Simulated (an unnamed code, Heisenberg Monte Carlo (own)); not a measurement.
# From J_ij to an ordering temperature, by hand: KCoF3

The couplings of KCoF3 come from one DFT run. What ordering temperature do they give in mean field, and can the program's values be reproduced by hand?

Method: PBEsol with U = 3.5 eV on Co d; plane-wave spin-polarised DFT, collinear, default PAW files, exchange couplings from one run's states, in the unnamed code.

In doubt: couplings from runs with rigid moments are approximate, which bears on exchange couplings and what follows from them.

## 1. Set-up

The structure is cubic, space group Pm-3m (No. 221). The conventional cell has a = 4.071 Å, b = 4.071 Å, c = 4.071 Å, α = 90.00°, β = 90.00°, γ = 90.00°. K has 12 F at 2.88 Å nearest. Nearest to Co lie 6 F at 2.04 Å. Nearest to F lie 2 Co at 2.04 Å and 4 K at 2.88 Å. Farther neighbours and most contacts between anions are not listed.

## 2. Given

Contents of input.yaml:

```yaml
crystal:
  lattice:
    - [8.142, 0.0, 0.0]
    - [4.071, 4.071, 0.0]
    - [4.071, 0.0, 4.071]
  atoms:
    - { symbol: K, position: [0.0, 0.0, 0.0] }
    - { symbol: K, position: [0.5, 0.0, 0.0] }
    - { symbol: Co, position: [0.75, 0.5, 0.5], spin: 2.6 }
    - { symbol: Co, position: [0.25, 0.5, 0.5], spin: -2.6 }
    - { symbol: F, position: [0.5, 0.5, 0.5] }
    - { symbol: F, position: [0.0, 0.5, 0.5] }
    - { symbol: F, position: [0.0, 0.0, 0.5] }
    - { symbol: F, position: [0.5, 0.0, 0.5] }
    - { symbol: F, position: [0.0, 0.5, 0.0] }
    - { symbol: F, position: [0.5, 0.5, 0.0] }
magnetization:
  spin_polarized: true
kpoints:
  mp_grid: { grid: [4, 8, 8] }
  band_path:
    path:
      - [0.0, 0.0, 0.0]
      - [0.0, 0.5, 0.0]
      - [0.25, 0.625, 0.25]
      - [0.75, 0.75, 0.375]
      - [0.0, 0.0, 0.0]
      - [0.5, 0.5, 0.5]
      - [0.5, 0.75, 0.25]
    npoints: 11
hamiltonian:
  xc: pbesol
  hubbard:
    sites: [{ species: Co, l: d, u_eff: 3.5, starting_ns: occupation_matrices }]
    projectors: ortho-atomic
scf:
  occupations: { method: fermi_dirac, width: 0.02 }
  lower_state_search: "off"
output:
  write_bands: true
  eigenstates:
    nscf_kmesh: { grid: [5, 10, 10] }
    top_band: c94
    exchange_couplings: { magnetic: [{ species: Co }] }
checkpoint:
  read: ground.run
```

The run is started by

```sh
$ dft run input.yaml --threads 8 --pin off --max-ram 15360MiB --backend cpu --events-out ev --progress --plain --runs-dir out
```

Numbers of over 12 decimals in the logs are rounded to 6 here.

The program printed:

```text
[...]
k-point 0 ↑: bands = [... 43 lower, 4.0373, 4.0373, 5.1787, 5.1787, 8.5937, 9.4933, 9.7362, 9.7362, ... 9 higher]
  k-point 1 ↑: bands = [... 43 lower, 4.0345, 4.1163, 5.1516, 5.1645, 8.5972, 9.6144, 9.7368, 9.8102, ... 9 higher]
  k-point 2 ↑: bands = [... 43 lower, 4.0310, 4.0971, 5.1003, 5.1564, 8.6106, 9.4054, 9.7384, 10.5976, ... 9 higher]
  k-point 77 ↓: bands = [... 43 lower, 4.3258, 4.3459, 4.9959, 5.0854, 8.6100, 9.5139, 9.5327, 11.8205, ... 9 higher]
Occupation matrices written to <dir>
[key lines of the parts left out:]
SCF converged after 12 iterations
Magnetization: 0.0000 μB (47.0000 up, 47.0000 down)
Free energy (F): -18024.300928 eV
Fermi energy:    6.883469 eV
```

The job ended after 31 min (8 threads of Arm Neoverse V1, shared host; peak memory 4.4 GiB).

This run about the antiferromagnetic state, at constrained moments, gave the couplings below. The convention is E = −Σ J_ij e_i·e_j over ordered pairs of unit vectors, so every pair counts twice and J > 0 favours parallel moments. The Co atoms that carry the moments see the same couplings, so one of them stands for all; s is +1 for neighbours whose moment is parallel in this state and −1 for opposed ones.

```
distance (Å)  neighbours z   s  J (meV)
        4.07             6  -1    -5.27
        5.76            12  +1  -0.0513
```

Shells beyond 5.76 Å are left out: from this cut on the running sum stays, over the next shells, within 2.5 % of the sum out to 10.0 Å, so closeness to the program's value is partly built in; the exercise shows the formula.

## 3. The molecular field

In mean field each spin sees h = 2 J₀ m along its own direction, with J₀ = Σ z s J (the 2 comes from counting each pair twice). For classical unit spins m = coth x − 1/x with x = h/k_BT, which is x/3 for small x, so order sets in at k_BT = 2 J₀/3.

| distance (Å) | z × s × J | term (meV) | running J₀ (meV) | 2 J₀/3k_B (K) |
| --- | --- | --- | --- | --- |
| 4.07 | 6 × (-1) × (-5.27) | 31.6 | 31.6 | 245 |
| 5.76 | 12 × (+1) × (-0.0513) | -0.616 | 31.0 | 240 |

With k_B = 0.08617 meV/K: T = 2 × 31.00 / (3 × 0.08617) = 240 K. The program, summing all shells, gives 243 K.

## 4. Energies of other orders

The energy of a collinear order is −Σ z s J a spin, with the signs s of that order. Summed by program over every pair out to 10.0 Å, against the free energies of self-consistent runs at a smearing of 0.02 eV (meV a magnetic atom, above «antiferro q=(1/2,1/2,1/2) +−»; q in fractions of the reciprocal vectors of the smallest cell):

| typed order | from the couplings | self-consistent | largest moment (μB) |
| --- | --- | --- | --- |
| antiferro q=(0,1/2,1/2) +− | 20.3 | 21.0 | 2.59 |
| antiferro q=(0,0,1/2) +− | 41.4 | 44.0 | 2.60 |
| ferro + | 63.2 | 68.4 | 2.62 |

## 5. Outcome

- J₀ from the table: 31.0 meV
- mean-field temperature by hand: 240 K
- mean-field temperature of the program: 243 K

In words: The table gives J₀ = 31.0 meV and a mean-field temperature of 240 K, 1.2 % from the program's value. Summed by distance, the neighbours at 4.07 Å support the order most, with 31.6 meV. The couplings miss the energies of the other orders by up to 8 %; leaving out the last 1 Å of pairs moves the sums by up to 0.0211 meV. Fluctuations lower the estimate: 161 K by Tyablikov, 167 K by Monte Carlo (own code), smoothed heat-capacity peak and 183 K by its susceptibility peak, against 243 K in mean field.

To bear in mind: In sibling runs with other settings (the kind of rotation, the Hubbard U and the functional; 6 of 6 at rigid moments) the mean-field temperature, where this order stays the lowest by its couplings, runs from 206 to 431 K. This exercise is set only for crystals whose listed pairs give the program's mean-field value within 4 %, so that agreement is no test of the method. Temperatures are for classical spins of fixed length. The cell is a database entry; whether it is the phase that this substance takes at low temperature was not checked, so the results belong to this structure alone. The program's own search for lower states was off in the run that this rests on.

[Logs and program files are shortened in this print: banners, set-up blocks, solver, clock and traceback lines can be left out without a mark of their own.]

[Logs are printed without paths, hosts, clocks, repeated set-up lines and the standing remarks that a program may print on its own settings, such as how far it seeks lower states.]

[Hosts, paths, dates, database ids (printed as entryN), source tags and the programs' standing remarks are cut or masked in the printed files.]

[Where a cell is said to come from a database of computed structures, the database is the Materials Project.]
